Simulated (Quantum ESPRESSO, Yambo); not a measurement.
# Excitons of CuCl (Nantokite) on ever denser meshes, part 2 of 3

Aim: follow the lowest exciton of CuCl (Nantokite) as the mesh is refined.

Quantum ESPRESSO 7.5 and Yambo 5.3.0; PBE and many-body steps on it, plane waves. Known limits of the many-body steps: not at the basis limit; d shell near the gap, gap tends to lie low; coarse k mesh; bindings not settled in the k mesh.

So far. Step 4 (Screening and self-energy, 6×6×6 mesh, 177 bands …): The gap on the mesh goes from 0.53 eV to 1.24 eV, a correction of +0.71 eV. Step 5 (Excitons): The lowest state lies at 0.966 eV, 0.273 eV under the direct gap.

The database entry behind the starting cell differs from later determinations by our own check (0.1 to 0.3 % short, probably kX units), so it need not match the best structure at ambient conditions.

In doubt: a PseudoDojo file used here is known to give poor structures and forces, which bears on pressures, cells, forces and phonons.

## 6. Triplet (no exchange term)

Level of this step: Bethe-Salpeter equation on PBE with a scissors shift, plane waves, norm-conserving pseudopotentials (Yambo).

The input, bse4.in:

```
optics
bss
bse
em1s
dipoles
rim_cut
RandQpts= 1000000
RandGvec= 1 RL
Chimod= "HARTREE"
BSKmod= "SEX"
BSEmod= "resonant"
BSSmod= "d"
BSENGexx= 1 RL
BSENGBlk= 6 Ry
% BSEQptR
 1 | 1 |
%
% BSEBands
 9 | 16 |
%
% BEnRange
 0 | 5 | eV
%
% BDmRange
 0.1 | 0.1 | eV
%
BEnSteps= 101
% BLongDir
 1 | 0 | 0 |
%
% BndsRnXs
 1 | 89 |
%
NGsBlkXs= 6 Ry
% LongDrXs
 1 | 1 | 1 |
%
% KfnQP_E
 0.706 | 1.0 | 1.0 |
%
WRbsWF
```

Command:

```bash
> OMP_NUM_THREADS=1 mpirun -n 4 yambo -F bse4.in -J bse4,bse3_W -C bse4 > bse4.log
```

Output:

```text
 Yambo, version 5.3.0

 [02] CORE Variables Setup
 =========================

  [... cell, symmetries and grids as in the set-up ...]

  [02.05] Energies & Occupations
  ==============================

  [X] === General ===
  [X] Electronic Temperature                        :  0.000000  0.000000 [eV K]
  [X] Bosonic    Temperature                        :  0.000000  0.000000 [eV K]
  [X] Finite Temperature mode                       : no
  [X] El. density                                   :  0.65838E+24 [cm-3]
  [X] Fermi Level                                   :  7.622151 [eV]

  [X] === Gaps and Widths ===
  [X] Conduction Band Min                           :  0.533284 [eV]
  [X] Valence Band Max                              :  0.000000 [eV]
  [X] Filled Bands                                  :  13
  [X] Empty Bands                                   :   14  177
  [X] Direct Gap                                    :  0.533284 [eV]
  [X] Direct Gap localized at k                     :  1
  [X] Indirect Gap                                  :  0.533284 [eV]
  [X] Indirect Gap between kpts                     :  1  1
  [X] Last valence band width                       :  1.105528 [eV]
  [X] 1st conduction band width                     :  4.166301 [eV]

 [03] Transferred momenta grid and indexing
 ==========================================

 IBZ Q-points                                      :  16
 BZ  Q-points                                      :  216

 K/Q-points units:
 rlu = crystal or reduced units; cc = cartesian coordinates; iku = interal k-units

 Q [ 1]         [rlu]:  0.000000  0.000000  0.000000
 Q [ 2]         [rlu]: -0.24530E-16 -0.24530E-16  0.16667
 Q [ 3]         [rlu]: -0.49061E-16 -0.49061E-16  0.33333
[...]
[K+QP] === Gaps and Widths ===
  [K+QP] Conduction Band Min                        :  1.239284 [eV]
  [K+QP] Valence Band Max                           :  0.000000 [eV]
  [K+QP] Filled Bands                               :  13
  [K+QP] Empty Bands                                :   14  177
  [K+QP] Direct Gap                                 :  1.239284 [eV]
  [K+QP] Direct Gap localized at k                  :  1
  [K+QP] Indirect Gap                               :  1.239284 [eV]
  [K+QP] Indirect Gap between kpts                  :  1  1
  [K+QP] Last valence band width                    :  1.105528 [eV]
  [K+QP] 1st conduction band width                  :  4.166301 [eV]

  [coarse-grid] Minimum Bare Gap        [ev]:  0.533284
  [coarse-grid] Minimum Gap Correction  [ev]:  0.706000

  Eqp @ K [ 1]
  -111.0886  -68.5267  -68.5267  -68.5267  -17.0633   -4.9599   -4.9599   -4.9599
   -1.49559     -1.49559    -0.178493E-8 -0.177651E-8   0.00000      1.23928      7.34719      7.34719
    7.34719  12.12328  12.12328  13.43978  15.28170  15.28170  15.28170  17.95928
[...]
Eqp @ K [ 2]
[...]
Eqp @ K [ 3]
[...]
Eqp @ K [ 8]
[...]
Eqp @ K [ 9]
[...]
[... 13 further rows ...]
    8.99003  11.92299  13.86331  14.30158  14.44118  17.21274  19.35406  20.89237
   21.70249  23.15666  23.70224  24.73154  25.64213  28.70727  28.95339  29.90432

 [06] Dipoles
 ============

  [06.01] Setup: observables and procedures
  =========================================

  [WARNING] [r,Vnl^pseudo] included in position and velocity dipoles.

  [WARNING] In case H contains other non local terms, these are neglected

 [07] Static Dielectric Matrix
 =============================

    [08.01.05.02] Main kernel loop
    ==============================

    [08.01.05.03] Wave-Function Phases
    ==================================

    [BSE] WF phases found       :  67.59440 [o/o]

   [08.01.06] BSE solver(s) @q1
   ============================

   [08.01.07] Diago Solver @q1
   ===========================

 [11] Game Over & Game summary
```

The lowest triplet lies at 0.956 eV; without spin-orbit coupling triplets are dark, so no spectrum is read.

The program warns that the window of bands cuts a degenerate level, which breaks the symmetry of states and spectrum.

## 7. Beyond Tamm-Dancoff

bse5.in, as its differences from bse4.in of step 6:

```diff
@@ -10,5 +10,5 @@
 BSKmod= "SEX"
-BSEmod= "resonant"
+BSEmod= "coupling"
 BSSmod= "d"
-BSENGexx= 1 RL
+BSENGexx= 30 Ry
 BSENGBlk= 6 Ry
@@ -18,3 +18,3 @@
 % BSEBands
- 9 | 16 |
+ 9 | 15 |
 %
```

Command:

```bash
> OMP_NUM_THREADS=1 mpirun -n 4 yambo -F bse5.in -J bse5,bse3_W -C bse5 > bse5.log
```

Output:

```text
 Yambo, version 5.3.0

 [02] CORE Variables Setup
 =========================

  [... cell, symmetries and grids as in the set-up ...]

  [02.05] Energies & Occupations
  ==============================

  [X] === General ===
  [X] Electronic Temperature                        :  0.000000  0.000000 [eV K]
  [X] Bosonic    Temperature                        :  0.000000  0.000000 [eV K]
  [X] Finite Temperature mode                       : no
  [X] El. density                                   :  0.65838E+24 [cm-3]
  [X] Fermi Level                                   :  7.622151 [eV]

  [X] === Gaps and Widths ===
  [X] Conduction Band Min                           :  0.533284 [eV]
  [X] Valence Band Max                              :  0.000000 [eV]
  [X] Filled Bands                                  :  13
  [X] Empty Bands                                   :   14  177
  [X] Direct Gap                                    :  0.533284 [eV]
  [X] Direct Gap localized at k                     :  1
  [X] Indirect Gap                                  :  0.533284 [eV]
  [X] Indirect Gap between kpts                     :  1  1
  [X] Last valence band width                       :  1.105528 [eV]
  [X] 1st conduction band width                     :  4.166301 [eV]

 [03] Transferred momenta grid and indexing
 ==========================================

 IBZ Q-points                                      :  16
 BZ  Q-points                                      :  216

 K/Q-points units:
 rlu = crystal or reduced units; cc = cartesian coordinates; iku = interal k-units

 Q [ 1]         [rlu]:  0.000000  0.000000  0.000000
 Q [ 2]         [rlu]: -0.24530E-16 -0.24530E-16  0.16667
 Q [ 3]         [rlu]: -0.49061E-16 -0.49061E-16  0.33333
[...]
[K+QP] Valence Band Max                           :  0.000000 [eV]
  [K+QP] Filled Bands                               :  13
  [K+QP] Empty Bands                                :   14  177
  [K+QP] Direct Gap                                 :  1.239284 [eV]
  [K+QP] Direct Gap localized at k                  :  1
  [K+QP] Indirect Gap                               :  1.239284 [eV]
  [K+QP] Indirect Gap between kpts                  :  1  1
  [K+QP] Last valence band width                    :  1.105528 [eV]
  [K+QP] 1st conduction band width                  :  4.166301 [eV]

  [coarse-grid] Minimum Bare Gap        [ev]:  0.533284
  [coarse-grid] Minimum Gap Correction  [ev]:  0.706000

  Eqp @ K [ 1]
  -111.0886  -68.5267  -68.5267  -68.5267  -17.0633   -4.9599   -4.9599   -4.9599
   -1.49559     -1.49559    -0.178493E-8 -0.177651E-8   0.00000      1.23928      7.34719      7.34719
    7.34719  12.12328  12.12328  13.43978  15.28170  15.28170  15.28170  17.95928
[...]
Eqp @ K [ 2]
[...]
Eqp @ K [ 3]
[...]
Eqp @ K [ 8]
[...]
Eqp @ K [ 9]
[...]
[... 13 further rows ...]
    8.99003  11.92299  13.86331  14.30158  14.44118  17.21274  19.35406  20.89237
   21.70249  23.15666  23.70224  24.73154  25.64213  28.70727  28.95339  29.90432

 [06] Dipoles
 ============

  [06.01] Setup: observables and procedures
  =========================================

  [WARNING] [r,Vnl^pseudo] included in position and velocity dipoles.

  [WARNING] In case H contains other non local terms, these are neglected

 [07] Static Dielectric Matrix
 =============================

    [08.01.05.02] Main kernel loop
    ==============================

    [08.01.05.03] Wave-Function Phases
    ==================================

    [BSE] WF phases found       :  68.60119 [o/o]

   [08.01.06] BSE solver(s) @q1
   ============================

   [08.01.07] Diago Solver @q1
   ===========================

   [WARNING] Parallel non-herm diag not yet implemented. Switching to LK

 [11] Game Over & Game summary
```

This step gave:

```
transitions in the window                                      : 2160
direct gap of the transition levels                            : 1.239 eV
lowest state                                                   : 0.9663 eV
first strong exciton (over a fiftieth of the strongest listed) : 0.9663 eV
binding of the lowest state below the direct gap               : 0.2730 eV
Coulomb term of one mesh cell                                  : 0.2968 eV
```

The binding is 0.92 times the screened Coulomb term of one mesh cell (0.30 eV), so it is not shown settled.

The lowest state lies at 0.966 eV, 0.273 eV under the direct gap.

The program warns that the window of bands cuts a degenerate level, which breaks the symmetry of states and spectrum.

## 8. Finite momentum (q 2)

The input, bse6.in:

```
optics
bss
bse
em1s
dipoles
rim_cut
RandQpts= 1000000
RandGvec= 1 RL
Chimod= "HARTREE"
BSKmod= "SEX"
BSEmod= "resonant"
BSSmod= "d"
BSENGexx= 30 Ry
BSENGBlk= 6 Ry
% BSEQptR
 2 | 2 |
%
% BSEBands
 9 | 15 |
%
% BEnRange
 0 | 4 | eV
%
% BDmRange
 0.1 | 0.1 | eV
%
BEnSteps= 81
% BLongDir
 1 | 0 | 0 |
%
% BndsRnXs
 1 | 89 |
%
NGsBlkXs= 6 Ry
% LongDrXs
 1 | 1 | 1 |
%
% KfnQP_E
 0.706 | 1.0 | 1.0 |
%
WRbsWF
```

Command:

```bash
> OMP_NUM_THREADS=1 mpirun -n 4 yambo -F bse6.in -J bse6,bse3_W -C bse6 > bse6.log
```

Output:

```text
 Yambo, version 5.3.0

 [02] CORE Variables Setup
 =========================

  [... cell, symmetries and grids as in the set-up ...]

  [02.05] Energies & Occupations
  ==============================

  [X] === General ===
  [X] Electronic Temperature                        :  0.000000  0.000000 [eV K]
  [X] Bosonic    Temperature                        :  0.000000  0.000000 [eV K]
  [X] Finite Temperature mode                       : no
  [X] El. density                                   :  0.65838E+24 [cm-3]
[...]
[06] Dipoles
 ============

  [06.01] Setup: observables and procedures
  =========================================

  [WARNING] [r,Vnl^pseudo] included in position and velocity dipoles.

  [WARNING] In case H contains other non local terms, these are neglected

 [07] Static Dielectric Matrix
 =============================

    [08.01.05.02] Main kernel loop
    ==============================

    [08.01.05.03] Wave-Function Phases
    ==================================

    [BSE] WF phases found       :  68.60119 [o/o]

   [08.01.06] BSE solver(s) @q2
   ============================

   [08.01.07] Diago Solver @q2
   ===========================

 [11] Game Over & Game summary
```

Numbers from this step:

* transitions in the window: 2160
* lowest state: 1.091 eV
* first strong exciton (over a fiftieth of the strongest listed): 1.484 eV

The lowest state lies at 1.091 eV.

The program warns that the window of bands cuts a degenerate level, which breaks the symmetry of states and spectrum.

## 9. Finite momentum (q 3)

bse7.in, as its differences from bse6.in of step 8:

```diff
@@ -15,3 +15,3 @@
 % BSEQptR
- 2 | 2 |
+ 3 | 3 |
 %
```

Command:

```bash
> OMP_NUM_THREADS=1 mpirun -n 4 yambo -F bse7.in -J bse7,bse3_W -C bse7 > bse7.log
```

Output:

```text
 Yambo, version 5.3.0

 [02] CORE Variables Setup
 =========================

  [... cell, symmetries and grids as in the set-up ...]

  [02.05] Energies & Occupations
  ==============================

  [X] === General ===
  [X] Electronic Temperature                        :  0.000000  0.000000 [eV K]
  [X] Bosonic    Temperature                        :  0.000000  0.000000 [eV K]
  [X] Finite Temperature mode                       : no
  [X] El. density                                   :  0.65838E+24 [cm-3]
[...]
[06] Dipoles
 ============

  [06.01] Setup: observables and procedures
  =========================================

  [WARNING] [r,Vnl^pseudo] included in position and velocity dipoles.

  [WARNING] In case H contains other non local terms, these are neglected

 [07] Static Dielectric Matrix
 =============================

    [08.01.05.02] Main kernel loop
    ==============================

    [08.01.05.03] Wave-Function Phases
    ==================================

    [BSE] WF phases found       :  68.60119 [o/o]

   [08.01.06] BSE solver(s) @q3
   ============================

   [08.01.07] Diago Solver @q3
   ===========================

 [11] Game Over & Game summary
```

Numbers from this step:

```
transitions in the window                                      : 2160
lowest state                                                   : 1.361 eV
first strong exciton (over a fiftieth of the strongest listed) : 2.059 eV
```

The lowest state lies at 1.361 eV.

The ε₂ has structure finer than the step of the table below, so its rows give means over 0.2 eV, whole bins alone (the curve runs from 0 to 4 eV). Peaks (eV: height): BSE 2.45: 0.411, 2.85: 0.458, 3.80: 0.777; no electron-hole interaction 2.75: 0.208, 3.25: 0.340, 3.75: 0.369.

Longitudinal response along q; broadening 0.1 eV; transition window only; momentum transfer q number 3. Limits: finite bands, cutoff and mesh; d shell near the gap, gap tends to lie low; exciton not shown settled in the k mesh. Table of ε₂ by photon energy; means over each step:

| photon energy (eV) | BSE | no electron-hole interaction |
| --- | --- | --- |
| 0.2 | 0.00812 | 0.00585 |
| 0.4 | 0.00905 | 0.00636 |
| 0.6 | 0.0102 | 0.00696 |
| 0.8 | 0.0116 | 0.00766 |
| 1.0 | 0.0135 | 0.00850 |
| 1.2 | 0.0160 | 0.00952 |
| 1.4 | 0.0198 | 0.0108 |
| 1.6 | 0.0265 | 0.0125 |
| 1.8 | 0.0433 | 0.0148 |
| 2.0 | 0.111 | 0.0184 |
| 2.2 | 0.124 | 0.0261 |
| 2.4 | 0.300 | 0.0417 |
| 2.6 | 0.286 | 0.0965 |
| 2.8 | 0.390 | 0.173 |
| 3.0 | 0.331 | 0.144 |
| 3.2 | 0.373 | 0.295 |
| 3.4 | 0.510 | 0.240 |
| 3.6 | 0.675 | 0.259 |
| 3.8 | 0.762 | 0.336 |

The program warns that the window of bands cuts a degenerate level, which breaks the symmetry of states and spectrum.

## 10. RPA with local fields (no direct term)

The input, bse8.in:

```
optics
bss
bse
em1s
dipoles
rim_cut
RandQpts= 1000000
RandGvec= 1 RL
Chimod= "HARTREE"
BSKmod= "HARTREE"
BSEmod= "resonant"
BSSmod= "h"
BSENGexx= 30 Ry
BSENGBlk= 6 Ry
% BSEQptR
 1 | 1 |
%
% BSEBands
 9 | 18 |
%
% BEnRange
 0 | 6 | eV
%
% BDmRange
 0.1 | 0.1 | eV
%
BEnSteps= 121
% BLongDir
 1 | 0 | 0 |
%
% BndsRnXs
 1 | 89 |
%
NGsBlkXs= 6 Ry
% LongDrXs
 1 | 1 | 1 |
%
% KfnQP_E
 0.706 | 1.0 | 1.0 |
%
BSHayTrs= -0.02
```

Command:

```bash
> OMP_NUM_THREADS=1 mpirun -n 4 yambo -F bse8.in -J bse8,bse3_W -C bse8 > bse8.log
```

Output:

```text
 Yambo, version 5.3.0

 [02] CORE Variables Setup
 =========================

  [... cell, symmetries and grids as in the set-up ...]

  [02.05] Energies & Occupations
  ==============================

  [X] === General ===
  [X] Electronic Temperature                        :  0.000000  0.000000 [eV K]
  [X] Bosonic    Temperature                        :  0.000000  0.000000 [eV K]
  [X] Finite Temperature mode                       : no
  [X] El. density                                   :  0.65838E+24 [cm-3]
[...]
=========================================================================

  Accuracy (requested)      : -0.020000 [o/o]

  [WARNING] [EPS_extend] Possible inaccuracy in the EPS prolungation

  [WARNING] [EPS_extend] Possible inaccuracy in the EPS prolungation

  [WARNING] [EPS_extend] Possible inaccuracy in the EPS prolungation

  [WARNING] [EPS_extend] Possible inaccuracy in the EPS prolungation

  [WARNING] [EPS_extend] Possible inaccuracy in the EPS prolungation

  [WARNING] [EPS_extend] Possible inaccuracy in the EPS prolungation

  [WARNING] [EPS_extend] Possible inaccuracy in the EPS prolungation
  Iterations                :   73

 [11] Game Over & Game summary
```

This step gave:

```
transitions in the window           : 5400
direct gap of the transition levels : 1.239 eV
```

Field along x; broadening 0.1 eV; transition window only. Limits: finite bands, cutoff and mesh; d shell near the gap, gap tends to lie low. Table of ε₂ by photon energy; read off at these points:

| photon energy (eV) | BSE | no electron-hole interaction |
| --- | --- | --- |
| 0.00 | 0.0602 | 0.0609 |
| 0.15 | 0.0733 | 0.0740 |
| 0.30 | 0.0925 | 0.0933 |
| 0.50 | 0.136 | 0.137 |
| 0.65 | 0.199 | 0.201 |
| 0.80 | 0.330 | 0.332 |
| 0.95 | 0.675 | 0.682 |
| 1.15 | 3.33 | 3.39 |
| 1.25 | 6.03 | 5.99 |
| 1.30 | 4.54 | 4.44 |
| 1.45 | 1.20 | 1.18 |
| 1.60 | 0.528 | 0.523 |
| 1.80 | 0.333 | 0.333 |
| 1.95 | 0.353 | 0.355 |
| 2.10 | 0.555 | 0.564 |
| 2.25 | 1.52 | 1.58 |
| 2.40 | 3.49 | 3.32 |
| 2.45 | 2.43 | 2.26 |
| 2.60 | 0.843 | 0.819 |
| 2.75 | 0.879 | 0.915 |
| 2.90 | 1.30 | 1.31 |
| 3.10 | 0.531 | 0.540 |
| 3.25 | 0.396 | 0.402 |
| 3.40 | 0.609 | 0.623 |
| 3.55 | 1.46 | 1.46 |
| 3.75 | 1.97 | 1.88 |
| 3.90 | 0.916 | 0.870 |
| 4.05 | 0.959 | 0.961 |
| 4.20 | 1.52 | 1.55 |
| 4.40 | 1.52 | 1.51 |
| 4.55 | 0.885 | 0.934 |
| 4.70 | 1.47 | 1.59 |
| 4.85 | 2.23 | 2.27 |
| 5.00 | 2.57 | 2.67 |
| 5.05 | 2.54 | 2.60 |
| 5.20 | 1.62 | 1.59 |
| 5.35 | 1.38 | 1.54 |
| 5.50 | 2.65 | 3.34 |
| 5.55 | 3.12 | 3.63 |
| 5.70 | 1.64 | 1.93 |
| 5.85 | 2.27 | 2.67 |
| 6.00 | 2.43 | 2.74 |

The program warns that the window of bands cuts a degenerate level, which breaks the symmetry of states and spectrum.

(Continued in part 3 of 3.)

[Paths, hosts, dates, memory and timing lines, banners, echoed tables and standing remarks are left out of the program output.]

[Logs are printed without paths, hosts, clocks, repeated set-up lines and the standing remarks that a program may print on its own settings, such as how far it seeks lower states.]

[Runs of the session that timed out or met a known fault of the program may be left out.]

[Hosts, paths, dates, database ids (printed as entryN), source tags and the programs' standing remarks are cut or masked in the printed files.]
